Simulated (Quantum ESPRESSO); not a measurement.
# Core-hole calculation of the O K edge in CdH2O2 (C2), part 3 of 5

Aim: the near-edge shape at the O K edge of CdH2O2 (C2), and what the core hole does to it.

Quantum ESPRESSO 7.5; X-ray absorption near-edge structure, plane-wave PAW LDA, one-electron final states by a Lanczos continued fraction.

So far. Step 2 (The field without a hole): The mesh shows a gap of 1.55 eV, so the hole is first treated in a charged cell, without the excited electron. Step 3 (Spectrum without a core hole, O atom 2): Main maxima below 24 eV (height): 4.6 eV (1.56), 5.9 eV (1.31), 7.4 eV (2.20), 9.8 eV (1.79) and 21.7 eV (1.15). A K edge sees empty p states on the absorber.

## (8) Spectrum with FCH, O atom 2

The Lanczos recursion gives the spectrum without computing empty bands; each polarisation needs a run of its own on the full k mesh. xe0 is set between filled and empty states, and states below it are cut. The file of filecore holds the core orbital, taken from the hole-free data set.

xspectra.in

```
&input_xspectra
   calculation='xanes_dipole', edge='K'
   prefix='x', outdir='tmp', xiabs=2, xe0=4.3578
   xonly_plot=.false., x_save_file='xanes.sav'
   xniter=3000, xcheck_conv=20, xerror=0.005
   xcoordcrys=.false., xepsilon(1)=1, xepsilon(2)=0, xepsilon(3)=0
/
&plot
   xnepoint=413, xemin=-10, xemax=45, terminator=.true., cut_occ_states=.true.
   xgamma=0.4
/
&pseudos
   filecore='../O.wfc'
/
&cut_occ
   cut_desmooth=0.1, cut_stepl=0.05, cut_stepu=0.05, cut_ierror=1e-5
/
5 5 5 0 0 0
```

xspectra_1.in, as its differences from xspectra.in of step 8:

```diff
@@ -5,3 +5,3 @@
    xniter=3000, xcheck_conv=20, xerror=0.005
-   xcoordcrys=.false., xepsilon(1)=1, xepsilon(2)=0, xepsilon(3)=0
+   xcoordcrys=.false., xepsilon(1)=0, xepsilon(2)=1, xepsilon(3)=0
 /
```

xspectra_2.in, as its differences from xspectra_1.in of step 8:

```diff
@@ -5,3 +5,3 @@
    xniter=3000, xcheck_conv=20, xerror=0.005
-   xcoordcrys=.false., xepsilon(1)=0, xepsilon(2)=1, xepsilon(3)=0
+   xcoordcrys=.false., xepsilon(1)=0, xepsilon(2)=0, xepsilon(3)=1
 /
```

On the command line:

```sh
> OMP_NUM_THREADS=1 mpirun --oversubscribe --bind-to none -np 4 xspectra.x -nk 4 -in xspectra.in > xspectra.out
```

The log of the run:

```text
     [... banner and references ...]
Reading input_file

     calculation: xanes_dipole

     xepsilon  [cartesian coordinates]:   1.000000   0.000000   0.000000

     xonly_plot: FALSE
        => complete calculation: Lanczos + spectrum plot

     filecore (core-wavefunction file): ../O.wfc

     main plot parameters:
        cut_occ_states: TRUE
        gamma_mode:  constant
        -> using xgamma [eV]:  0.40
        xemin [eV]: -10.00
        xemax [eV]:  45.00
        xnepoint:  413
        xe0 [eV]:   4.357800 (energy zero read in input file)

     WARNING: variable ef_r is obsolete

                      Reading SCF save directory: x.save

     tmp/x.save/

     Exchange-correlation= PZ
                           (   1   1   0   0   0   0   0)

     G-vector sticks info

                           Getting the Fermi energy

     From SCF save directory:
        ehomo [eV]:    3.6705 (highest occupied level)
        elumo [eV]:    5.0451 (lowest occupied level)
        ef    [eV]:    3.6705

     -> ef (in eV) will be written in x_save_file

                           Energy zero of the spectrum

     -> ef will NOT be used as energy zero of the spectrum
       (because xe0 read in input file)

     G-vector sticks info

     bravais-lattice index     =            0
     lattice parameter (alat)  =      10.9006  a.u.
     unit-cell volume          =    1069.2817 (a.u.)^3
     number of atoms/cell      =           15
     number of atomic types    =            4
     number of electrons       =        78.00
     number of Kohn-Sham states=           43
     kinetic-energy cutoff     =      50.0000  Ry
     charge density cutoff     =     560.0000  Ry
     Exchange-correlation= PZ
                           (   1   1   0   0   0   0   0)

     celldm(1)=  10.900607  celldm(2)=   0.000000  celldm(3)=   0.000000
     celldm(4)=   0.000000  celldm(5)=   0.000000  celldm(6)=   0.000000

     crystal axes: (cart. coord. in units of alat)
               a(1) = (   0.466378  -0.306706   0.829712 )
               a(2) = (  -0.074300   0.613413   0.829712 )
               a(3) = (  -0.540678  -0.920119   0.000000 )

     reciprocal axes: (cart. coord. in units 2 pi/alat)
               b(1) = (  0.924766 -0.543408  0.484557 )
               b(2) = ( -0.924766  0.543408  0.720680 )
               b(3) = ( -0.924766 -0.543408  0.318934 )

     PseudoPot. #1 for Cd:     Pseudo is Projector augmented-wave + core cor, Zval = 12.0

     ../pp/O.lda-n-kjpaw-1sch.UPF
     Pseudo is Projector augmented-wave + core cor, Zval =  7.0
     Shape of augmentation charge: PSQ
     Using radial grid of 1095 points,  4 beta functions with:
                l(1) =   0
                l(2) =   0
                l(3) =   1
                l(4) =   1
     Q(r) pseudized with 0 coefficients

     ../pp/O.lda-n-kjpaw.UPF
     Pseudo is Projector augmented-wave + core cor, Zval =  6.0
     Shape of augmentation charge: PSQ
     Using radial grid of 1095 points,  4 beta functions with:
                l(1) =   0
                l(2) =   0
                l(3) =   1
                l(4) =   1
     Q(r) pseudized with 0 coefficients

     ../pp/H.lda-n-kjpaw.UPF
     Pseudo is Projector augmented-wave, Zval =  1.0
     Shape of augmentation charge: PSQ
     Using radial grid of  929 points,  2 beta functions with:
                l(1) =   0
                l(2) =   0
     Q(r) pseudized with 0 coefficients

     atomic species   valence    mass     pseudopotential
     Cd               12.00     1.00000     Cd( 1.00)
     O0                7.00     1.00000     O ( 1.00)
     O                 6.00     1.00000     O ( 1.00)
     H                 1.00     1.00000     H ( 1.00)

     No symmetry found

   Cartesian axes

     site n.     atom                  positions (alat units)
         1        Cd     tau(   1) = (  -0.0742995  -0.0139993   0.8297124  )
         2        Cd     tau(   2) = (  -0.0742995  -0.6274122   0.8297124  )
         3        Cd     tau(   3) = (  -0.0742995   0.5994136   0.8297124  )
[...]
12        H      tau(  12) = (   0.1181129   0.2340719   1.1868870  )
        13        H      tau(  13) = (  -0.2667119  -0.9927539   0.4725378  )
        14        H      tau(  14) = (   0.1996661  -0.0726345   1.3022502  )
        15        H      tau(  15) = (  -0.2667119  -0.3793410   0.4725378  )

     number of k points=   125

     Number of k-points >= 100: set verbosity='high' to print them.

     Dense  grid:   239285 G-vectors     FFT dimensions: (  90,  90,  90)

     Smooth grid:    51099 G-vectors     FFT dimensions: (  50,  54,  54)

     The potential is recalculated from file :
     tmp/x.save/charge-density

     Starting wfcs are   57 atomic wfcs
     Checking if some PAW data can be deallocated...

               Reading core wavefunction file for the absorbing atom

     ../O.wfc successfully read

                              Attributing the PAW radii
                     for the absorbing atom [units: Bohr radius]

        PAW proj 1: r_paw(l= 0)= 1.95  (1.5*r_cut)
        PAW proj 2: r_paw(l= 0)= 1.95  (1.5*r_cut)
        PAW proj 3: r_paw(l= 1)= 2.03  (1.5*r_cut)
        PAW proj 4: r_paw(l= 1)= 2.03  (1.5*r_cut)

        NB: The calculation will not necessary use all these r_paw values.
            - For a edge in the electric-dipole approximation,
              only the r_paw(l=1) values are used.
            - For a K edge in the electric-quadrupole approximation,
              only the r_paw(l=2) values are used.

            - For a L2 or L3 edge in the electric-quadrupole approximation,

              all projectors (s, p and d) are used.

     init_gipaw_1: projectors nearly linearly dependent:
     ntyp =  4, l/n1/n2 =  0 2 1  0.99769426

                          Starting XANES calculation
                     in the electric dipole approximation

     Method of calculation based on the Lanczos recursion algorithm
        - STEP 1: Construction of a kpoint-dependent Lanczos basis,
          in which the Hamiltonian is tridiagonal (each 'iter'
          corresponds to the calculation of one more Lanczos vector)
        - STEP 2: Calculation of the cross-section as a continued fraction
          averaged over the k-points.

     ... Begin STEP 1 ...

        Radial transition matrix element(s) used in the calculation of the
        initial vector of the Lanczos basis (|tilde{phi}_abs> normalized)
        | For PAW proj. (l=1) #1: radial matrix element =   0.161351071
        | For PAW proj. (l=1) #2: radial matrix element =   0.207521030

NB: the    32 k-point are not all listed below because npool=  4
        |-------------------------------------------------------------
        ! k-point #     1:  ( 0.0000,  0.0000,  0.0000),  0.0160,   1
        |-------------------------------------------------------------
 okvan= T
        |   Norm of the initial Lanczos vector: 0.11105451E+00
        |   Estimated error at iter     20:   1.00489441
        |   Estimated error at iter     40:   0.47628780
        |   Estimated error at iter     60:   0.21851099
        |   Estimated error at iter     80:   0.07923417
        |   Estimated error at iter    100:   0.07722590
[...]
!   => CONVERGED at iter    400 with error=  0.00373341
        |-------------------------------------------------------------
        ! k-point #     2:  (-0.1850, -0.1087,  0.0638),  0.0160,   1
        |-------------------------------------------------------------
 okvan= T
        |   Norm of the initial Lanczos vector: 0.11106297E+00
[...]
!   => CONVERGED at iter    420 with error=  0.00261031
        |-------------------------------------------------------------
     [... 29 further k-points ...]
        ! k-point #    32:  (-0.1850, -0.1087,  0.3048),  0.0160,   1
        |-------------------------------------------------------------
 okvan= T
        |   Norm of the initial Lanczos vector: 0.11107468E+00
[...]
|   Estimated error at iter    300:   0.00852382
        |   Estimated error at iter    320:   0.01183649
        |   Estimated error at iter    340:   0.00793872
        !   => CONVERGED at iter    360 with error=  0.00470369

     Results of STEP 1 successfully written in x_save_file
     x_save_file name:
     ->  xanes.sav
     x_save_file version:  2

     ... End STEP 1 ...

     ... Begin STEP 2 ...

     The spectrum is calculated using the following parameters:
        xe0 [eV]:    4.3578
        the occupied states are elimintate from the spectrum
        xemin [eV]: -10.00
        xemax [eV]:  45.00
        xnepoint:  413
        constant broadening parameter [eV]:    0.400
        Core level energy [eV]:  -543.1
         (from electron binding energy of neutral atoms in X-ray data booklet)

     Cross-section successfully written in xanes.dat

     ... End STEP 2 ...

                                END JOB XSpectra
```

Run time: 4.3 min. Hardware: 4 MPI ranks of Arm Neoverse V1, shared host; peak memory 0.29 GiB; 17 min of CPU time.

The O K spectrum, O atom 2, full core hole (charged cell) (energy from the lowest empty level; intensity scaled to a mean of 1 over the first 20 eV; the points at xe0, where the cut of filled states can leave a spike, are interpolated; polarised curves are means over the symmetry-equivalent atoms):

```
E (eV)  isotropic  ε ∥ x  ε ∥ y  ε ∥ z
  -2.0       0.04   0.03   0.03   0.05
  -1.0       0.06   0.05   0.05   0.08
   0.0       0.09   0.07   0.08   0.12
   1.0       0.20   0.16   0.18   0.26
   2.0       0.46   0.37   0.42   0.58
   3.0       1.10   0.97   0.98   1.36
   4.0       2.26   1.96   1.93   2.89
   5.0       1.99   1.18   1.32   3.49
   6.0       1.72   1.01   1.26   2.89
   7.0       2.03   1.33   1.81   2.95
   8.0       1.60   1.16   1.33   2.32
   9.0       1.11   0.82   0.79   1.70
  10.0       0.99   0.79   0.79   1.38
  11.0       0.83   0.79   0.84   0.87
  12.0       0.58   0.59   0.68   0.47
  13.0       0.50   0.57   0.57   0.37
  14.0       0.46   0.55   0.43   0.39
  15.0       0.48   0.44   0.46   0.55
  16.0       0.52   0.47   0.48   0.61
  17.0       0.70   0.65   0.58   0.87
  18.0       0.83   0.80   0.64   1.05
  19.0       0.95   0.93   0.78   1.15
  20.0       1.04   1.05   0.93   1.13
  21.0       1.17   1.11   1.18   1.22
  22.0       1.15   1.15   1.28   1.00
  23.0       1.14   1.22   1.27   0.93
  24.0       0.93   1.01   1.08   0.70
  25.0       0.88   0.87   0.95   0.82
  26.0       0.86   0.69   0.97   0.91
  27.0       0.66   0.57   0.60   0.80
  28.0       0.61   0.57   0.59   0.67
  29.0       0.73   0.65   0.76   0.78
  30.0       0.76   0.73   0.73   0.83
  31.0       0.76   0.77   0.68   0.82
  32.0       0.74   0.71   0.73   0.79
```

Main maxima below 24 eV (height): 4.3 eV (2.45), 6.9 eV (2.04), 21.5 eV (1.25) and 22.8 eV (1.15). 

The hole costs E(hole) − E(ground) = 528.58 eV, and the lowest empty level of the hole cell lies at 5.05 eV, which puts the zero at 533.63 eV. One term is added: -8.83 eV, since the hole is spin-paired here and a spin-polarised one costs that much less in the free atom (computed apart). The photon energy is then 524.80 eV. The functional and the charged cell's background leave an error in such absolute values: in the free atom LDA prices this hole 4.1 eV below PBE (computed apart), and PBE is itself good to a few eV.

## (9) Another broadening

The final state's lifetime shortens with energy, so measured features broaden above the edge; the saved Lanczos coefficients are redrawn with a width that grows.

xspectra_plot.in

```
&input_xspectra
   calculation='xanes_dipole', edge='K'
   prefix='x', outdir='tmp', xiabs=2, xe0=4.3578
   xonly_plot=.true., x_save_file='xanes.sav'
   xniter=3000, xcheck_conv=20, xerror=0.005
   xcoordcrys=.false., xepsilon(1)=1, xepsilon(2)=0, xepsilon(3)=0
/
&plot
   xnepoint=413, xemin=-10, xemax=45, terminator=.true., cut_occ_states=.true.
   gamma_mode='variable', gamma_energy(1)=4, gamma_energy(2)=25, gamma_value(1)=0.3, gamma_value(2)=2.5
/
&pseudos
   filecore='../O.wfc'
/
&cut_occ
   cut_desmooth=0.1, cut_stepl=0.05, cut_stepu=0.05, cut_ierror=1e-5
/
5 5 5 0 0 0
```

On the command line:

```sh
> OMP_NUM_THREADS=1 xspectra.x -in xspectra_plot.in > xspectra_plot.out
```

The log of the run:

```text
     [... banner and references ...]
Reading input_file
     -------------------------------------------------------------------------

     calculation: xanes_dipole

     xonly_plot: TRUE
        => only the spectrum plot

     main plot parameters:
        cut_occ_states: TRUE
        gamma_mode:  variable
        -> first, constant up to point ( 4.00, 0.30) [eV]
        -> then, linear up to point (25.00, 2.50) [eV]
        -> finally, constant up to xemax
        xemin [eV]: -10.00
        xemax [eV]:  45.00
        xnepoint:  413
[...]
xemin [eV]: -10.00
        xemax [eV]:  45.00
        xnepoint:  413
        energy-dependent broadening parameter:
         -> first, constant up to point ( 4.00, 0.30) [eV]
         -> then, linear up to point (25.00, 2.50) [eV]
         -> finally, constant up to xemax
        Core level energy [eV]:  -543.1
         (from electron binding energy of neutral atoms in X-ray data booklet)

     Cross-section successfully written in xanes.dat

     -------------------------------------------------------------------------
                                END JOB XSpectra
     -------------------------------------------------------------------------
[key lines of the parts left out:]
Fermi level [eV]:   3.6705
```

Elapsed: 5.6 s, on 1 MPI rank; peak memory 0.05 GiB.

With a Lorentzian half width 0.3 eV up to 4 eV, rising linearly to 2.5 eV at 25 eV (counted from xe0, 0.7 eV below the zero used here), the maxima are 4.3 eV (2.45), 6.8 eV (1.84) and 21.5 eV (0.94).

## (10) Spectrum with FCH, other settings, O atom 2

A test of how far the spectrum depends on this setting.

Changed against the first core-hole run: k mesh from sound to coarse.

xspectra.in, as its differences from that of step 8:

```diff
@@ -17,2 +17,2 @@
 /
-5 5 5 0 0 0
+3 3 3 0 0 0
```

On the command line:

```sh
> OMP_NUM_THREADS=1 mpirun --oversubscribe --bind-to none -np 4 xspectra.x -nk 4 -in xspectra.in > xspectra.out
```

The log of the run:

```text
     [... banner and references ...]
Reading input_file

     calculation: xanes_dipole

     xepsilon  [cartesian coordinates]:   1.000000   0.000000   0.000000

     xonly_plot: FALSE
        => complete calculation: Lanczos + spectrum plot

     filecore (core-wavefunction file): ../O.wfc

     main plot parameters:
        cut_occ_states: TRUE
        gamma_mode:  constant
        -> using xgamma [eV]:  0.40
        xemin [eV]: -10.00
        xemax [eV]:  45.00
        xnepoint:  413
        xe0 [eV]:   4.357800 (energy zero read in input file)

[...]
Results of STEP 1 successfully written in x_save_file
     x_save_file name:
     ->  xanes.sav
     x_save_file version:  2

     ... End STEP 1 ...

     ... Begin STEP 2 ...

     The spectrum is calculated using the following parameters:
        xe0 [eV]:    4.3578
        the occupied states are elimintate from the spectrum
        xemin [eV]: -10.00
        xemax [eV]:  45.00
        xnepoint:  413
        constant broadening parameter [eV]:    0.400
        Core level energy [eV]:  -543.1
         (from electron binding energy of neutral atoms in X-ray data booklet)

     Cross-section successfully written in xanes.dat

     ... End STEP 2 ...

                                END JOB XSpectra
```

Elapsed: 64 s, on 4 MPI ranks; peak memory 0.29 GiB; 4.2 min of CPU time.

These settings depart from the first run's and aren't meant as converged.

The scaled spectrum changes by 6 % r.m.s. The highest intensity below 16 eV goes from 4.3 eV (2.45) to 4.5 eV (2.37).

```csv
E (eV),first run,this run
-2.0,0.04,0.04
-0.5,0.07,0.07
1.0,0.20,0.21
2.5,0.72,0.63
4.0,2.26,1.96
5.5,1.75,1.89
7.0,2.03,2.10
8.5,1.24,1.18
10.0,0.99,0.98
11.5,0.77,0.76
13.0,0.50,0.49
14.5,0.44,0.45
16.0,0.52,0.55
17.5,0.81,0.80
19.0,0.95,0.98
20.5,1.03,1.06
22.0,1.15,1.20
23.5,1.00,1.02
25.0,0.88,0.84
26.5,0.74,0.77
28.0,0.61,0.59
29.5,0.74,0.73
31.0,0.76,0.72
```

(Continued in part 4 of 5.)

[Banner, clock and machine lines of the logs are left out without a mark of their own.]

[Logs are printed without paths, hosts, clocks, repeated set-up lines and the standing remarks that a program may print on its own settings, such as how far it seeks lower states.]

[Hosts, paths, dates, database ids (printed as entryN), source tags and the programs' standing remarks are cut or masked in the printed files.]

[Lists of maxima count a maximum above −3 eV only where it reaches 4 % of the highest in the window and stands out from its surroundings by 2 % of it (1.5 % where it reaches 55 %); shoulders and weaker maxima are passed over, and of the rest the first, up to two pre-edge ones and the few strongest are named.]
